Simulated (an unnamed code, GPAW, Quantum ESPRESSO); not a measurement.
# TiSe2: valence-band photoemission, part 4 of 9

What would valence photoemission of TiSe2 look like, and what sets its shape?

What experiments report for this system:
- Band energy, binding energy of Se 4p-derived band (peak C) at M point, relative to Fermi level: 2 eV (momentum-resolved photoelectron spectroscopy; single crystal grown by chemical vapor transport, cleaved before measurement; 300 K; rounded band position read from photoemission map; kz only approximately at M, based on an assumed inner potential). “Momentum-resolved resonant photoelectron spectroscopic study for 1T-TiSe2: Observation of negative q in the Fano resonance due to inter-atomic interaction in the valence band”, 2024, arxiv:2402.04664.

unnamed code, Quantum ESPRESSO 7.5 and GPAW 26.7.0; DFT, PBE, plane-wave PAW, default files, scalar-relativistic (the session's first sound run).

So far. Step 5 (With PBEsol): Of the bands kept, 4 cross the Fermi level on this path. Step 6 (Quantum ESPRESSO: self-consistent run): The run ends at a pressure of 1.48 GPa, with forces up to 0.068 eV/Å.

## 7. Quantum ESPRESSO: denser mesh

Level of this step: DFT, PBE, plane waves, ultrasoft GBRV pseudopotentials, scalar-relativistic (Quantum ESPRESSO).

The levels for the density of states are solved on the fixed potential, without another SCF cycle.

Input file nscf.in:

```
&control
  calculation = 'nscf'
  prefix = 'pes'
  outdir = './tmp'
  pseudo_dir = './pp'
  verbosity = 'high'
/
&system
  ibrav = 0
  nat = 3
  ntyp = 2
  ecutwfc = 40.0
  ecutrho = 200.0
  occupations = 'smearing'
  nbnd = 22
  smearing = 'fd'
  degauss = 0.00147
/
&electrons
  conv_thr = 3e-09
  mixing_beta = 0.5
  electron_maxstep = 120
  diago_full_acc = .true.
/
ATOMIC_SPECIES
Se 78.9710 se_pbe_v1.uspp.F.UPF
Ti 47.8670 ti_pbe_v1.4.uspp.F.UPF
CELL_PARAMETERS angstrom
 3.536000000 0.000000000 0.000000000
 -1.768000000 3.062265828 0.000000000
 0.000000000 0.000000000 6.004000000
ATOMIC_POSITIONS crystal
Se 0.666666667 0.333333333 0.744800000
Se 0.333333333 0.666666667 0.255200000
Ti 0.000000000 0.000000000 0.000000000
K_POINTS automatic
12 12 8 0 0 0
```

Run with:

```sh
> OMP_NUM_THREADS=1 mpirun -n 4 pw.x -nk 4 -in nscf.in > nscf.out
```

The log of the run:

```text
[banner, memory and clock lines left out]
Program PWSCF v.7.5 starts

          URL

     Atomic positions and unit cell read from directory:
     ./tmp/pes.save/

     Message from routine setup:
     using ibrav=0 with symmetry is DISCOURAGED, use correct ibrav instead

     G-vector sticks info

     bravais-lattice index     =            0
     lattice parameter (alat)  =       6.6821  a.u.
     unit-cell volume          =     438.7250 (a.u.)^3
     number of atoms/cell      =            3
     number of atomic types    =            2
     number of electrons       =        24.00
     number of Kohn-Sham states=           22
     kinetic-energy cutoff     =      40.0000  Ry
     charge density cutoff     =     200.0000  Ry
     Exchange-correlation=  SLA  PW   PBX  PBC
                           (   1   4   3   4   0   0   0)

     celldm(1)=   6.682072  celldm(2)=   0.000000  celldm(3)=   0.000000
     celldm(4)=   0.000000  celldm(5)=   0.000000  celldm(6)=   0.000000

     crystal axes: (cart. coord. in units of alat)
               a(1) = (   1.000000   0.000000   0.000000 )
               a(2) = (  -0.500000   0.866025   0.000000 )
               a(3) = (   0.000000   0.000000   1.697964 )

     reciprocal axes: (cart. coord. in units 2 pi/alat)
               b(1) = (  1.000000  0.577350 -0.000000 )
               b(2) = (  0.000000  1.154701  0.000000 )
               b(3) = (  0.000000 -0.000000  0.588941 )

     PseudoPot. # 1 for Se read from file:
     ./pp/se_pbe_v1.uspp.F.UPF
     Pseudo is Ultrasoft + core correction, Zval =  6.0
     Generated by new atomic code, or converted to UPF format
     Using radial grid of  877 points,  6 beta functions with:
                l(1) =   0
                l(2) =   0
                l(3) =   1
                l(4) =   1
                l(5) =   2
                l(6) =   2
     Q(r) pseudized with  8 coefficients,  rinner =    1.300   1.300   1.300
                                                       1.300   1.300

     PseudoPot. # 2 for Ti read from file:
     ./pp/ti_pbe_v1.4.uspp.F.UPF
     Pseudo is Ultrasoft + core correction, Zval = 12.0
     Generated by new atomic code, or converted to UPF format
     Using radial grid of  851 points,  6 beta functions with:
                l(1) =   0
                l(2) =   0
                l(3) =   1
                l(4) =   1
                l(5) =   2
                l(6) =   2
     Q(r) pseudized with  6 coefficients,  rinner =    1.000   1.000   1.000
                                                       1.000   1.000

     atomic species   valence    mass     pseudopotential
     Se                6.00    78.97100     Se( 1.00)
     Ti               12.00    47.86700     Ti( 1.00)

     12 Sym. Ops., with inversion, found

                                    s                        frac. trans.

      isym =  1     identity

 cryst.   s( 1) = (     1          0          0      )
                  (     0          1          0      )
                  (     0          0          1      )

 cart.    s( 1) = (  1.0000000  0.0000000  0.0000000 )
                  (  0.0000000  1.0000000  0.0000000 )
                  (  0.0000000  0.0000000  1.0000000 )

      isym =  2     180 deg rotation - cart. axis [1,0,0]

 cryst.   s( 2) = (     1          0          0      )
                  (    -1         -1          0      )
                  (     0          0         -1      )

 cart.    s( 2) = (  1.0000000  0.0000000  0.0000000 )
                  (  0.0000000 -1.0000000  0.0000000 )
                  (  0.0000000  0.0000000 -1.0000000 )

      isym =  3     120 deg rotation - cryst. axis [0,0,1]

 cryst.   s( 3) = (     0          1          0      )
                  (    -1         -1          0      )
                  (     0          0          1      )

 cart.    s( 3) = ( -0.5000000 -0.8660254  0.0000000 )
                  (  0.8660254 -0.5000000  0.0000000 )
                  (  0.0000000  0.0000000  1.0000000 )

      isym =  4     120 deg rotation - cryst. axis [0,0,-1]

 cryst.   s( 4) = (    -1         -1          0      )
                  (     1          0          0      )
                  (     0          0          1      )

 cart.    s( 4) = ( -0.5000000  0.8660254  0.0000000 )
                  ( -0.8660254 -0.5000000  0.0000000 )
                  (  0.0000000  0.0000000  1.0000000 )

      isym =  5     180 deg rotation - cryst. axis [0,1,0]

 cryst.   s( 5) = (    -1         -1          0      )
[...]
cart.    s( 5) = ( -0.5000000 -0.8660254  0.0000000 )
[...]
isym =  6     180 deg rotation - cryst. axis [1,1,0]

 cryst.   s( 6) = (     0          1          0      )
[...]
cart.    s( 6) = ( -0.5000000  0.8660254  0.0000000 )
[...]
isym =  7     inversion

 cryst.   s( 7) = (    -1          0          0      )
[...]
cart.    s( 7) = ( -1.0000000  0.0000000  0.0000000 )
[...]
isym =  8     inv. 180 deg rotation - cart. axis [1,0,0]

 cryst.   s( 8) = (    -1          0          0      )
[...]
cart.    s( 8) = ( -1.0000000  0.0000000  0.0000000 )
[...]
isym =  9     inv. 120 deg rotation - cryst. axis [0,0,1]

 cryst.   s( 9) = (     0         -1          0      )
[...]
cart.    s( 9) = (  0.5000000  0.8660254  0.0000000 )
[...]
isym = 10     inv. 120 deg rotation - cryst. axis [0,0,-1]

 cryst.   s(10) = (     1          1          0      )
[...]
cart.    s(10) = (  0.5000000 -0.8660254  0.0000000 )
[...]
isym = 11     inv. 180 deg rotation - cryst. axis [0,1,0]

 cryst.   s(11) = (     1          1          0      )
                  (     0         -1          0      )
                  (     0          0          1      )

 cart.    s(11) = (  0.5000000  0.8660254  0.0000000 )
                  (  0.8660254 -0.5000000  0.0000000 )
                  (  0.0000000  0.0000000  1.0000000 )

      isym = 12     inv. 180 deg rotation - cryst. axis [1,1,0]

 cryst.   s(12) = (     0         -1          0      )
                  (    -1          0          0      )
                  (     0          0          1      )

 cart.    s(12) = (  0.5000000 -0.8660254  0.0000000 )
                  ( -0.8660254 -0.5000000  0.0000000 )
                  (  0.0000000  0.0000000  1.0000000 )

   Cartesian axes

     site n.     atom                  positions (alat units)
         1        Se     tau(   1) = (   0.5000000   0.2886751   1.2646434  )
[...]
11.1772  14.2589  15.0569  16.8581  17.7732  18.1211

     occupation numbers
[...]
0.0000   0.0000   0.0000   0.0000   0.0000   0.0000

          k = 0.0000 0.0962 0.2209 (  1885 PWs)   bands (ev):

[...]
occupation numbers
[...]
k = 0.0000 0.0962-0.2945 (  1878 PWs)   bands (ev):

[...]
occupation numbers
[...]
k = 0.0000 0.1925 0.0000 (  1879 PWs)   bands (ev):

[...]
occupation numbers
[...]
k = 0.0000 0.1925 0.0736 (  1889 PWs)   bands (ev):

[...]
occupation numbers
[...]
k = 0.0000 0.1925 0.1472 (  1877 PWs)   bands (ev):

[...]
occupation numbers
[...]
k = 0.0000 0.1925 0.2209 (  1872 PWs)   bands (ev):

[...]
occupation numbers
[...]
k = 0.0000 0.1925-0.2945 (  1878 PWs)   bands (ev):

[...]
occupation numbers
[...]
k = 0.0000 0.2887 0.0000 (  1870 PWs)   bands (ev):

[...]
occupation numbers
[...]
k = 0.0000 0.2887 0.0736 (  1869 PWs)   bands (ev):

[...]
k = 0.0000 0.2887 0.1472 (  1866 PWs)   bands (ev):

[...]
k = 0.0000 0.2887 0.2209 (  1874 PWs)   bands (ev):

[...]
k = 0.0000 0.2887-0.2945 (  1874 PWs)   bands (ev):

[...]
k = 0.0000 0.3849-0.2945 (  1862 PWs)   bands (ev):

[...]
k = 0.0000 0.4811-0.2945 (  1866 PWs)   bands (ev):

[...]
k = 0.0000-0.5774 0.0000 (  1890 PWs)   bands (ev):

[...]
k = 0.0000-0.5774 0.0736 (  1876 PWs)   bands (ev):

[...]
k = 0.0000-0.5774 0.1472 (  1874 PWs)   bands (ev):

[...]
k = 0.0000-0.5774 0.2209 (  1878 PWs)   bands (ev):

[...]
k = 0.0000-0.5774-0.2945 (  1884 PWs)   bands (ev):

[...]
k = 0.0833 0.1443-0.2945 (  1868 PWs)   bands (ev):

[...]
k = 0.0833 0.2406-0.2945 (  1870 PWs)   bands (ev):

[...]
k = 0.0833 0.3368-0.2945 (  1866 PWs)   bands (ev):

[...]
k = 0.0833 0.4330-0.2945 (  1870 PWs)   bands (ev):

[...]
k = 0.0833 0.5292-0.2945 (  1880 PWs)   bands (ev):

[...]
k = 0.1667 0.2887-0.2945 (  1876 PWs)   bands (ev):

[...]
k = 0.1667 0.3849-0.2945 (  1866 PWs)   bands (ev):

[...]
k = 0.1667 0.4811-0.2945 (  1872 PWs)   bands (ev):

[...]
k = 0.1667 0.5774-0.2945 (  1878 PWs)   bands (ev):

[...]
k = 0.2500 0.4330-0.2945 (  1866 PWs)   bands (ev):

[...]
k = 0.2500 0.5292 0.0000 (  1884 PWs)   bands (ev):

[...]
k = 0.2500 0.5292 0.0736 (  1877 PWs)   bands (ev):

[...]
k = 0.2500 0.5292 0.1472 (  1875 PWs)   bands (ev):

[...]
k = 0.2500 0.5292 0.2209 (  1871 PWs)   bands (ev):

[...]
k = 0.3333 0.5774 0.0000 (  1875 PWs)   bands (ev):

[...]
k = 0.3333 0.5774 0.0736 (  1869 PWs)   bands (ev):

[...]
k = 0.3333 0.5774 0.1472 (  1851 PWs)   bands (ev):

[...]
k = 0.3333 0.5774 0.2209 (  1884 PWs)   bands (ev):

[...]
k = 0.0000 0.2887-0.1472 (  1866 PWs)   bands (ev):

[...]
k = 0.0000 0.2887-0.2209 (  1874 PWs)   bands (ev):

[...]
k = 0.0000 0.3849-0.0736 (  1872 PWs)   bands (ev):

[...]
k = 0.0000 0.3849-0.1472 (  1873 PWs)   bands (ev):

[...]
k = 0.0000 0.3849-0.2209 (  1871 PWs)   bands (ev):

[...]
k = 0.0000 0.4811-0.0736 (  1876 PWs)   bands (ev):

[...]
k = 0.0000 0.4811-0.1472 (  1873 PWs)   bands (ev):

[...]
k = 0.0000 0.4811-0.2209 (  1871 PWs)   bands (ev):

[...]
k =-0.0833 0.2406-0.0736 (  1877 PWs)   bands (ev):

[...]
k =-0.0833 0.2406-0.1472 (  1878 PWs)   bands (ev):

[...]
k =-0.0833 0.2406-0.2209 (  1869 PWs)   bands (ev):

[...]
k =-0.0833 0.3368-0.0736 (  1872 PWs)   bands (ev):

[...]
k =-0.0833 0.3368-0.1472 (  1875 PWs)   bands (ev):

[...]
k =-0.0833 0.3368-0.2209 (  1874 PWs)   bands (ev):

[...]
k =-0.0833 0.4330-0.0736 (  1876 PWs)   bands (ev):

[...]
k =-0.0833 0.4330-0.1472 (  1876 PWs)   bands (ev):

[...]
k =-0.0833 0.4330-0.2209 (  1876 PWs)   bands (ev):

[...]
k =-0.0833 0.5292-0.0736 (  1876 PWs)   bands (ev):

[...]
k =-0.0833 0.5292-0.1472 (  1876 PWs)   bands (ev):

[...]
k =-0.0833 0.5292-0.2209 (  1870 PWs)   bands (ev):

[...]
k =-0.1667 0.3849-0.0736 (  1869 PWs)   bands (ev):

[...]
k =-0.1667 0.3849-0.1472 (  1870 PWs)   bands (ev):

[...]
occupation numbers
[...]
k =-0.1667 0.3849-0.2209 (  1873 PWs)   bands (ev):

[...]
occupation numbers
[...]
k =-0.1667 0.4811-0.0736 (  1876 PWs)   bands (ev):

[...]
occupation numbers
[...]
k =-0.1667 0.4811-0.1472 (  1873 PWs)   bands (ev):

[...]
occupation numbers
[...]
k =-0.1667 0.4811-0.2209 (  1870 PWs)   bands (ev):

[...]
11.6686  13.9940  15.4132  16.2973  16.9945  17.0517

     occupation numbers
[...]
0.0000   0.0000   0.0000   0.0000   0.0000   0.0000

          k =-0.2500 0.5292-0.0736 (  1877 PWs)   bands (ev):

[...]
10.9557  14.0271  16.1778  17.0086  17.5561  18.2965

     occupation numbers
[...]
0.0000   0.0000   0.0000   0.0000   0.0000   0.0000

          k =-0.2500 0.5292-0.1472 (  1875 PWs)   bands (ev):

   -49.6936 -25.9892 -25.9636 -25.9090  -4.3669  -4.3042   3.3648   3.7606
     4.4247   5.1846   5.6196   5.6898   8.9290   9.2221   9.4381  10.6131
    11.2509  14.4098  15.5764  16.3431  17.3520  18.2241

     occupation numbers
     1.0000   1.0000   1.0000   1.0000   1.0000   1.0000   1.0000   1.0000
     1.0000   1.0000   1.0000   1.0000   0.0000   0.0000   0.0000   0.0000
     0.0000   0.0000   0.0000   0.0000   0.0000   0.0000

          k =-0.2500 0.5292-0.2209 (  1871 PWs)   bands (ev):

   -49.6936 -25.9892 -25.9636 -25.9090  -4.3635  -4.3043   3.3488   3.6235
     4.5104   5.0254   5.7664   5.8497   8.8491   9.1568   9.3809  10.8162
    11.5126  14.4811  15.3712  15.9600  17.2018  18.0153

     occupation numbers
     1.0000   1.0000   1.0000   1.0000   1.0000   1.0000   1.0000   1.0000
     1.0000   1.0000   1.0000   1.0000   0.0000   0.0000   0.0000   0.0000
     0.0000   0.0000   0.0000   0.0000   0.0000   0.0000

     the Fermi energy is     7.8964 ev
     (compare with:     7.9053 eV, computed in scf)

     XML data file, pseudopotentials, collected wavefunctions

```

Numbers from this step:

- Fermi energy: 7.896 eV

[end of part 4 of 9]

[Logs are printed without paths, hosts, clocks, repeated set-up lines and the standing remarks that a program may print on its own settings, such as how far it seeks lower states.]

[Hosts, paths, dates, database ids (printed as entryN), source tags and the programs' standing remarks are cut or masked in the printed files.]

[Maps of the electrostatic potential energy from the unnamed code leave out the sawtooth potential of an applied field or a dipole correction, so their vacuum need not be flat; work functions include it.]

[Peak lists hold at most the 14 tallest peaks of each spectrum; further lines can be left out.]
